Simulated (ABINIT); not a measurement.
# Converging GW for AlPO4 (I-4) in ABINIT, part 2 of 2

Aim: raise bands and screening cutoff together for AlPO4 (I-4) and follow gap and time.

ABINIT 10.8.3; LDA and many-body steps on it, plane waves. Known limits of the many-body steps: not at the basis limit.

So far. Step 3 (Screening, 4×4×4 mesh, 57 bands, screening to 50.3 eV): Local fields lower ε∞ by 8 %. Step 4 (57 bands, 50.3 eV): The gap on the mesh goes from 5.67 eV to 9.00 eV, a correction of +3.32 eV.

**6. 81 bands, 68.6 eV**

This step: G0W0 on LDA, plane waves, norm-conserving pseudopotentials.

run.abi reads:

```
acell 3*1.0 Angstrom
rprim 
  -2.510356154100 2.510356154100 3.689080783300
  2.510356154100 -2.510356154100 3.689080783300
  2.510356154100 2.510356154100 -3.689080783300
ntypat 3
znucl 13 15 8
natom 6
typat 1 2 3 3 3 3
xred 
  0.000000000000 0.000000000000 0.000000000000
  0.750000000000 0.250000000000 0.500000000000
  0.961978630000 0.598111740000 0.824924340000
  0.862945710000 0.038021370000 0.636133110000
  0.773187400000 0.137054290000 0.175075660000
  0.401888260000 0.226812600000 0.363866890000
pp_dirpath "pseudos"
pseudos "Al.upf, P.upf, O.upf"
ecut 36
ngkpt 4 4 4
nshiftk 1
shiftk 0 0 0
kptopt 1
chksymbreak 0
istwfk *1
occopt 1
irdwfk 1
optdriver 4
nband 81
gwcalctyp 0
ecutsigx 36
symsigma 1
nkptgw 4
kptgw 
  0.0000000000 0.0000000000 0.0000000000
  0.5000000000 0.0000000000 0.0000000000
  0.5000000000 0.5000000000 0.0000000000
  0.5000000000 0.5000000000 0.5000000000
bdgw 
  15 18
  15 18
  15 18
  15 18
ecuteps 2.52
irdscr 1
ppmodel 1
indata_prefix "in"
outdata_prefix "out"
tmpdata_prefix "tmp"
```

Launch:

```bash
> OMP_NUM_THREADS=1 mpirun -n 8 abinit run.abi > log
```

Numbers of over 12 decimals in the logs are rounded to 6 here.

The log of the run:

```text
.Version 10.8.3 of ABINIT. v10.8.2 released Aug 2026.

 Symmetries : space group I-4 (# 82); Bravais tI (body-center tetrag.)
[... echo of the input left out ...]
== DATASET  1 ==================================================================
-   mpi_nproc: 8, omp_nthreads: 1 (-1 if OMP is not activated)

--- !DatasetInfo
iteration_state: {dtset: 1, }
dimensions: {natom: 6, nkpt: 14, mband: 81, nsppol: 1, nspinor: 1, nspden: 1, mpw: 6498, }
cutoff_energies: {ecut:  36.0, pawecutdg:  -1.0, }
electrons: {nelect:   3.20000000E+01, charge:   0.00000000E+00, occopt:   1.00000000E+00, tsmear:   1.00000000E-02, }

 SIGMA: Calculation of the GW corrections

 Based on a program developped by R.W. Godby, V. Olevano, G. Onida, and L. Reining.
 Incorporated in ABINIT by V. Olevano, G.-M. Rignanese, and M. Torrent.
.Using double precision arithmetic ; gwpc =  8

[... cell and pseudopotentials left out ...]
--------------------------------------------------------------------------------

 ==== K-mesh for the wavefunctions ====
 Number of points in the irreducible wedge :    14
[... list of points left out ...]
 Together with  4 symmetry operations and time-reversal symmetry
 yields    64 points in the full Brillouin Zone.

 ==== Q-mesh for screening function ====
 Number of points in the irreducible wedge :    14
[... list of points left out ...]
 Together with  4 symmetry operations and time-reversal symmetry
 yields    64 points in the full Brillouin Zone.

 vcoul_init : cutoff-mode = AUXILIARY_FUNCTION
 q-points for optical limit:   1
     1)      0.000010    0.000020    0.000030
 setmesh: FFT mesh size selected  =    72x   72x   72
          total number of points  =       373248

 Number of electrons calculated from density =   32.0000; Expected =   32.0000
[...]
matrix elements of self-energy operator (all in [eV])

 Perturbative Calculation

--- !SelfEnergy_ee
iteration_state: {dtset: 1, }
kpoint     : [   0.000,    0.000,    0.000, ]
spin       : 1
KS_gap     :    5.674
QP_gap     :    8.787
Delta_QP_KS:    3.113
data: !SigmaeeData |
     Band     E0 <VxcDFT>   SigX SigC(E0)      Z dSigC/dE  Sig(E)    E-E0       E
       15  -1.274 -19.565 -25.568   4.036   0.825  -0.213 -21.187  -1.621  -2.896
       16  -1.274 -19.565 -25.568   4.036   0.825  -0.213 -21.187  -1.621  -2.896
       17   4.400  -9.390  -5.053  -2.652   0.885  -0.130  -7.899   1.492   5.892
[...]
--- !SelfEnergy_ee
iteration_state: {dtset: 1, }
kpoint     : [   0.500,    0.000,    0.000, ]
spin       : 1
KS_gap     :    8.042
QP_gap     :   11.611
Delta_QP_KS:    3.570
data: !SigmaeeData |
     Band     E0 <VxcDFT>   SigX SigC(E0)      Z dSigC/dE  Sig(E)    E-E0       E
[...]
--- !SelfEnergy_ee
iteration_state: {dtset: 1, }
kpoint     : [   0.500,    0.500,    0.000, ]
spin       : 1
KS_gap     :    8.735
QP_gap     :   12.093
Delta_QP_KS:    3.358
data: !SigmaeeData |
     Band     E0 <VxcDFT>   SigX SigC(E0)      Z dSigC/dE  Sig(E)    E-E0       E
[...]
--- !SelfEnergy_ee
iteration_state: {dtset: 1, }
kpoint     : [   0.500,    0.500,    0.500, ]
spin       : 1
KS_gap     :    8.590
QP_gap     :   12.000
Delta_QP_KS:    3.410
data: !SigmaeeData |
     Band     E0 <VxcDFT>   SigX SigC(E0)      Z dSigC/dE  Sig(E)    E-E0       E
[...]
17   7.042  -9.409  -4.792  -2.613   0.880  -0.136  -7.645   1.764   8.806
       18   7.549 -11.509  -6.548  -2.612   0.870  -0.150  -9.466   2.043   9.593

== END DATASET(S) ==============================================================
================================================================================

 -outvars: echo values of variables after computation  --------
           etotal      0.0000000000E+00
            nband          81
             nkpt          14
          spgroup          82
 [... the other variables as echoed above ...]

 Calculation completed.
```

Wall time 19 s (8 MPI ranks of Arm Neoverse V2, shared host); peak memory 3.8 GiB.

This step gave:

```
G0W0 gap on the mesh                         : 8.788 eV
starting gap on the mesh                     : 5.674 eV
k of the valence top                         : 0, 0, 0
k of the conduction bottom                   : 0, 0, 0
Z at the valence top                         : 0.825
Z at the conduction bottom                   : 0.885
least direct G0W0 gap on the computed points : 8.788 eV
```

Against G0W0 in ABINIT (4×4×4 mesh, 57 bands, screening to 50.3 eV, Godby-Needs plasmon pole), the gap moves by −0.208 eV.

**7. Screening, 4×4×4 mesh, 116 bands, screening to 90.6 eV**

This step: RPA screening on LDA, plane waves, norm-conserving pseudopotentials.

Edit run.abi of step 6 so:

```diff
@@ -27,21 +27,8 @@
 irdwfk 1
-optdriver 4
-nband 81
-gwcalctyp 0
-ecutsigx 36
-symsigma 1
-nkptgw 4
-kptgw 
-  0.0000000000 0.0000000000 0.0000000000
-  0.5000000000 0.0000000000 0.0000000000
-  0.5000000000 0.5000000000 0.0000000000
-  0.5000000000 0.5000000000 0.5000000000
-bdgw 
-  15 18
-  15 18
-  15 18
-  15 18
-ecuteps 2.52
-irdscr 1
-ppmodel 1
+optdriver 3
+nband 116
+ecuteps 3.33
+inclvkb 2
+awtr 1
+symchi 1
 indata_prefix "in"
```

The log of the run:

```text
.Version 10.8.3 of ABINIT. v10.8.2 released Aug 2026.

 Symmetries : space group I-4 (# 82); Bravais tI (body-center tetrag.)
[... echo of the input left out ...]
== DATASET  1 ==================================================================
-   mpi_nproc: 8, omp_nthreads: 1 (-1 if OMP is not activated)

--- !DatasetInfo
iteration_state: {dtset: 1, }
dimensions: {natom: 6, nkpt: 14, mband: 116, nsppol: 1, nspinor: 1, nspden: 1, mpw: 6498, }
cutoff_energies: {ecut:  36.0, pawecutdg:  -1.0, }
[...]
--------------------------------------------------------------------------------
[... chi0 elements left out ...]
 For q-point:  0.000010 0.000020 0.000030
  dielectric constant =   2.0868
  dielectric constant without local fields =   2.2913

  Average fulfillment of the sum rule on Im[epsilon] for q-point    1 :     59.04  [%]
[... wings left out ...]
  q-point number  2        q = ( 0.250000, 0.000000, 0.000000) [r.l.u.]
--------------------------------------------------------------------------------
[... chi0 elements left out ...]
  Average fulfillment of the sum rule on Im[epsilon] for q-point    2 :     69.73  [%]

 [... 12 further q-points ...]
```

It took 3.2 min on 8 MPI ranks; peak memory 5.6 GiB.

This step gave:

```
ε∞ with local fields, on this mesh, along the program's q direction : 2.087
the same without local fields                                       : 2.291
plasma frequency                                                    : 21.78 eV
plane waves in the screening matrix                                 : 169
```

**8. 116 bands, 90.6 eV**

This step: G0W0 on LDA, plane waves, norm-conserving pseudopotentials.

Edit run.abi of step 7 so:

```diff
@@ -27,8 +27,21 @@
 irdwfk 1
-optdriver 3
+optdriver 4
 nband 116
+gwcalctyp 0
+ecutsigx 36
+symsigma 1
+nkptgw 4
+kptgw 
+  0.0000000000 0.0000000000 0.0000000000
+  0.5000000000 0.0000000000 0.0000000000
+  0.5000000000 0.5000000000 0.0000000000
+  0.5000000000 0.5000000000 0.5000000000
+bdgw 
+  15 18
+  15 18
+  15 18
+  15 18
 ecuteps 3.33
-inclvkb 2
-awtr 1
-symchi 1
+irdscr 1
+ppmodel 1
 indata_prefix "in"
```

The log of the run:

```text
.Version 10.8.3 of ABINIT. v10.8.2 released Aug 2026.

 Symmetries : space group I-4 (# 82); Bravais tI (body-center tetrag.)
[... echo of the input left out ...]
== DATASET  1 ==================================================================
-   mpi_nproc: 8, omp_nthreads: 1 (-1 if OMP is not activated)

--- !DatasetInfo
iteration_state: {dtset: 1, }
dimensions: {natom: 6, nkpt: 14, mband: 116, nsppol: 1, nspinor: 1, nspden: 1, mpw: 6498, }
cutoff_energies: {ecut:  36.0, pawecutdg:  -1.0, }
[...]
Band     E0 <VxcDFT>   SigX SigC(E0)      Z dSigC/dE  Sig(E)    E-E0       E
[...]
17   7.042  -9.409  -4.792  -2.706   0.878  -0.139  -7.731   1.679   8.721
       18   7.549 -11.509  -6.548  -2.713   0.867  -0.153  -9.559   1.950   9.499

== END DATASET(S) ==============================================================
================================================================================

 -outvars: echo values of variables after computation  --------
           etotal      0.0000000000E+00
            nband         116
             nkpt          14
          spgroup          82
 [... the other variables as echoed above ...]

 Calculation completed.
```

Run time: 18 s. Hardware: 8 MPI ranks; peak memory 3.8 GiB.

This step gave:

* G0W0 gap on the mesh: 8.77 eV
* starting gap on the mesh: 5.674 eV
* k of the valence top: 0, 0, 0
* k of the conduction bottom: 0, 0, 0
* least direct G0W0 gap on the computed points: 8.77 eV

Against G0W0 in ABINIT (4×4×4 mesh, 81 bands, screening to 68.6 eV, Godby-Needs plasmon pole), the gap moves by −0.018 eV.

**9. Screening, 4×4×4 mesh, 170 bands, screening to 120.8 eV**

This step: RPA screening on LDA, plane waves, norm-conserving pseudopotentials.

Edit run.abi of step 8 so:

```diff
@@ -27,21 +27,8 @@
 irdwfk 1
-optdriver 4
-nband 116
-gwcalctyp 0
-ecutsigx 36
-symsigma 1
-nkptgw 4
-kptgw 
-  0.0000000000 0.0000000000 0.0000000000
-  0.5000000000 0.0000000000 0.0000000000
-  0.5000000000 0.5000000000 0.0000000000
-  0.5000000000 0.5000000000 0.5000000000
-bdgw 
-  15 18
-  15 18
-  15 18
-  15 18
-ecuteps 3.33
-irdscr 1
-ppmodel 1
+optdriver 3
+nband 170
+ecuteps 4.44
+inclvkb 2
+awtr 1
+symchi 1
 indata_prefix "in"
```

The log of the run:

```text
.Version 10.8.3 of ABINIT. v10.8.2 released Aug 2026.

 Symmetries : space group I-4 (# 82); Bravais tI (body-center tetrag.)
[... echo of the input left out ...]
== DATASET  1 ==================================================================
-   mpi_nproc: 8, omp_nthreads: 1 (-1 if OMP is not activated)

--- !DatasetInfo
iteration_state: {dtset: 1, }
dimensions: {natom: 6, nkpt: 14, mband: 170, nsppol: 1, nspinor: 1, nspden: 1, mpw: 6498, }
cutoff_energies: {ecut:  36.0, pawecutdg:  -1.0, }
[...]
--------------------------------------------------------------------------------
[... chi0 elements left out ...]
 For q-point:  0.000010 0.000020 0.000030
  dielectric constant =   2.0741
  dielectric constant without local fields =   2.2974

  Average fulfillment of the sum rule on Im[epsilon] for q-point    1 :     68.66  [%]
[... wings left out ...]
  q-point number  2        q = ( 0.250000, 0.000000, 0.000000) [r.l.u.]
--------------------------------------------------------------------------------
[... chi0 elements left out ...]
  Average fulfillment of the sum rule on Im[epsilon] for q-point    2 :     77.35  [%]

 [... 12 further q-points ...]
```

Wall time 5.3 min (8 MPI ranks); peak memory 6.8 GiB.

This step gave:

```yaml
eps_infinity_with_local_fields_on_this_mesh_along_the_program_s_q_direction: 2.074
the_same_without_local_fields: 2.297
plasma_frequency: 21.78 eV
plane_waves_in_the_screening_matrix: 283
```

**10. 170 bands, 120.8 eV**

This step: G0W0 on LDA, plane waves, norm-conserving pseudopotentials.

Edit run.abi of step 9 so:

```diff
@@ -27,8 +27,21 @@
 irdwfk 1
-optdriver 3
+optdriver 4
 nband 170
+gwcalctyp 0
+ecutsigx 36
+symsigma 1
+nkptgw 4
+kptgw 
+  0.0000000000 0.0000000000 0.0000000000
+  0.5000000000 0.0000000000 0.0000000000
+  0.5000000000 0.5000000000 0.0000000000
+  0.5000000000 0.5000000000 0.5000000000
+bdgw 
+  15 18
+  15 18
+  15 18
+  15 18
 ecuteps 4.44
-inclvkb 2
-awtr 1
-symchi 1
+irdscr 1
+ppmodel 1
 indata_prefix "in"
```

The log of the run:

```text
.Version 10.8.3 of ABINIT. v10.8.2 released Aug 2026.

 Symmetries : space group I-4 (# 82); Bravais tI (body-center tetrag.)
[... echo of the input left out ...]
== DATASET  1 ==================================================================
-   mpi_nproc: 8, omp_nthreads: 1 (-1 if OMP is not activated)

--- !DatasetInfo
iteration_state: {dtset: 1, }
dimensions: {natom: 6, nkpt: 14, mband: 170, nsppol: 1, nspinor: 1, nspden: 1, mpw: 6498, }
cutoff_energies: {ecut:  36.0, pawecutdg:  -1.0, }
[...]
Band     E0 <VxcDFT>   SigX SigC(E0)      Z dSigC/dE  Sig(E)    E-E0       E
[...]
17   7.042  -9.409  -4.792  -2.766   0.877  -0.141  -7.786   1.624   8.666
       18   7.549 -11.509  -6.548  -2.796   0.865  -0.157  -9.637   1.872   9.421

== END DATASET(S) ==============================================================
================================================================================

 -outvars: echo values of variables after computation  --------
           etotal      0.0000000000E+00
            nband         170
             nkpt          14
          spgroup          82
 [... the other variables as echoed above ...]

 Calculation completed.
```

Wall time 36 s (8 MPI ranks); peak memory 5 GiB.

Numbers from this step:

```yaml
g0w0_gap_on_the_mesh: 8.853 eV
starting_gap_on_the_mesh: 5.674 eV
k_of_the_valence_top: 0, 0, 0
k_of_the_conduction_bottom: 0, 0, 0
least_direct_g0w0_gap_on_the_computed_points: 8.853 eV
```

Against G0W0 in ABINIT (4×4×4 mesh, 116 bands, screening to 90.6 eV, Godby-Needs plasmon pole), the gap moves by +0.083 eV.

**11. Screening, 4×4×4 mesh, 245 bands, screening to 157 eV**

This step: RPA screening on LDA, plane waves, norm-conserving pseudopotentials.

Edit run.abi of step 10 so:

```diff
@@ -27,21 +27,8 @@
 irdwfk 1
-optdriver 4
-nband 170
-gwcalctyp 0
-ecutsigx 36
-symsigma 1
-nkptgw 4
-kptgw 
-  0.0000000000 0.0000000000 0.0000000000
-  0.5000000000 0.0000000000 0.0000000000
-  0.5000000000 0.5000000000 0.0000000000
-  0.5000000000 0.5000000000 0.5000000000
-bdgw 
-  15 18
-  15 18
-  15 18
-  15 18
-ecuteps 4.44
-irdscr 1
-ppmodel 1
+optdriver 3
+nband 245
+ecuteps 5.77
+inclvkb 2
+awtr 1
+symchi 1
 indata_prefix "in"
```

The log of the run:

```text
.Version 10.8.3 of ABINIT. v10.8.2 released Aug 2026.

 Symmetries : space group I-4 (# 82); Bravais tI (body-center tetrag.)
[... echo of the input left out ...]
== DATASET  1 ==================================================================
-   mpi_nproc: 8, omp_nthreads: 1 (-1 if OMP is not activated)

--- !DatasetInfo
iteration_state: {dtset: 1, }
dimensions: {natom: 6, nkpt: 14, mband: 245, nsppol: 1, nspinor: 1, nspden: 1, mpw: 6498, }
cutoff_energies: {ecut:  36.0, pawecutdg:  -1.0, }
[...]
--------------------------------------------------------------------------------
[... chi0 elements left out ...]
 For q-point:  0.000010 0.000020 0.000030
  dielectric constant =   2.0705
  dielectric constant without local fields =   2.3001

  Average fulfillment of the sum rule on Im[epsilon] for q-point    1 :     77.02  [%]
[... wings left out ...]
  q-point number  2        q = ( 0.250000, 0.000000, 0.000000) [r.l.u.]
--------------------------------------------------------------------------------
[... chi0 elements left out ...]
  Average fulfillment of the sum rule on Im[epsilon] for q-point    2 :     83.66  [%]

 [... 12 further q-points ...]
```

Wall time 8.7 min (8 MPI ranks); peak memory 8.3 GiB; 69 min of CPU time.

Numbers from this step:

```yaml
eps_infinity_with_local_fields_on_this_mesh_along_the_program_s_q_direction: 2.071
the_same_without_local_fields: 2.300
plasma_frequency: 21.78 eV
plane_waves_in_the_screening_matrix: 411
```

**12. 245 bands, 157 eV**

This step: G0W0 on LDA, plane waves, norm-conserving pseudopotentials.

Edit run.abi of step 11 so:

```diff
@@ -27,8 +27,21 @@
 irdwfk 1
-optdriver 3
+optdriver 4
 nband 245
+gwcalctyp 0
+ecutsigx 36
+symsigma 1
+nkptgw 4
+kptgw 
+  0.0000000000 0.0000000000 0.0000000000
+  0.5000000000 0.0000000000 0.0000000000
+  0.5000000000 0.5000000000 0.0000000000
+  0.5000000000 0.5000000000 0.5000000000
+bdgw 
+  15 18
+  15 18
+  15 18
+  15 18
 ecuteps 5.77
-inclvkb 2
-awtr 1
-symchi 1
+irdscr 1
+ppmodel 1
 indata_prefix "in"
```

The log of the run:

```text
.Version 10.8.3 of ABINIT. v10.8.2 released Aug 2026.

 Symmetries : space group I-4 (# 82); Bravais tI (body-center tetrag.)
[... echo of the input left out ...]
== DATASET  1 ==================================================================
-   mpi_nproc: 8, omp_nthreads: 1 (-1 if OMP is not activated)

--- !DatasetInfo
iteration_state: {dtset: 1, }
dimensions: {natom: 6, nkpt: 14, mband: 245, nsppol: 1, nspinor: 1, nspden: 1, mpw: 6498, }
cutoff_energies: {ecut:  36.0, pawecutdg:  -1.0, }
[...]
Band     E0 <VxcDFT>   SigX SigC(E0)      Z dSigC/dE  Sig(E)    E-E0       E
[...]
17   7.042  -9.409  -4.792  -2.821   0.876  -0.142  -7.836   1.573   8.616
       18   7.549 -11.509  -6.548  -2.875   0.863  -0.159  -9.709   1.800   9.350

== END DATASET(S) ==============================================================
================================================================================

 -outvars: echo values of variables after computation  --------
           etotal      0.0000000000E+00
            nband         245
             nkpt          14
          spgroup          82
 [... the other variables as echoed above ...]

 Calculation completed.
```

Wall time 85 s (8 MPI ranks); peak memory 7.2 GiB; 11 min of CPU time.

Numbers from this step:

```yaml
g0w0_gap_on_the_mesh: 8.942 eV
starting_gap_on_the_mesh: 5.674 eV
k_of_the_valence_top: 0, 0, 0
k_of_the_conduction_bottom: 0, 0, 0
least_direct_g0w0_gap_on_the_computed_points: 8.942 eV
```

Against G0W0 in ABINIT (4×4×4 mesh, 170 bands, screening to 120.8 eV, Godby-Needs plasmon pole), the gap moves by +0.089 eV.

**13. Side by side**

Times are wall times on 8 MPI ranks of Arm Neoverse V2, shared host, good to a factor of about two. A run's time includes the screening step that it read.

```tsv
run	mesh	bands	screening cutoff (eV)	DFT gap (eV)	gap on the mesh (eV)	direct (eV)	ε∞ used	time
57 bands, 50.3 eV	4×4×4	57	50.3	5.674	8.996	8.996	2.08	56 s
81 bands, 68.6 eV	4×4×4	81	68.6	5.674	8.788	8.788	2.09	2.4 min
116 bands, 90.6 eV	4×4×4	116	90.6	5.674	8.770	8.770	2.09	3.5 min
170 bands, 120.8 eV	4×4×4	170	120.8	5.674	8.853	8.853	2.07	5.9 min
245 bands, 157 eV	4×4×4	245	157	5.674	8.942	8.942	2.07	10 min
```

**14. Summary of results**

| Quantity | Value |
| --- | --- |
| 57 bands, 50.3 eV | 8.996 eV |
| 81 bands, 68.6 eV | 8.788 eV |
| 116 bands, 90.6 eV | 8.770 eV |
| 170 bands, 120.8 eV | 8.853 eV |
| 245 bands, 157 eV | 8.942 eV |
| known limits | not at the basis limit |

**Reading.** From the first rung to the last the gap moves by −0.05 eV for 11 times the time. The steps are not yet shrinking, so no limit is drawn.

[Paths, hosts, dates, memory and timing lines, banners, echoed tables and standing remarks are left out of the program output.]

[Logs are printed without paths, hosts, clocks, repeated set-up lines and the standing remarks that a program may print on its own settings, such as how far it seeks lower states.]

[Runs of the session that timed out or met a known fault of the program may be left out.]

[Hosts, paths, dates, database ids (printed as entryN), source tags and the programs' standing remarks are cut or masked in the printed files.]

[G0W0 gaps are taken among the corrected bands and points alone; a level outside them can change the order at an edge.]

[Where the unnamed code stands beside ABINIT at settings called matched, ABINIT's density can come from a denser mesh and the files from another edition; pairs whose starting gaps differed by over 0.03 eV were left out, so agreement reads better than it is.]
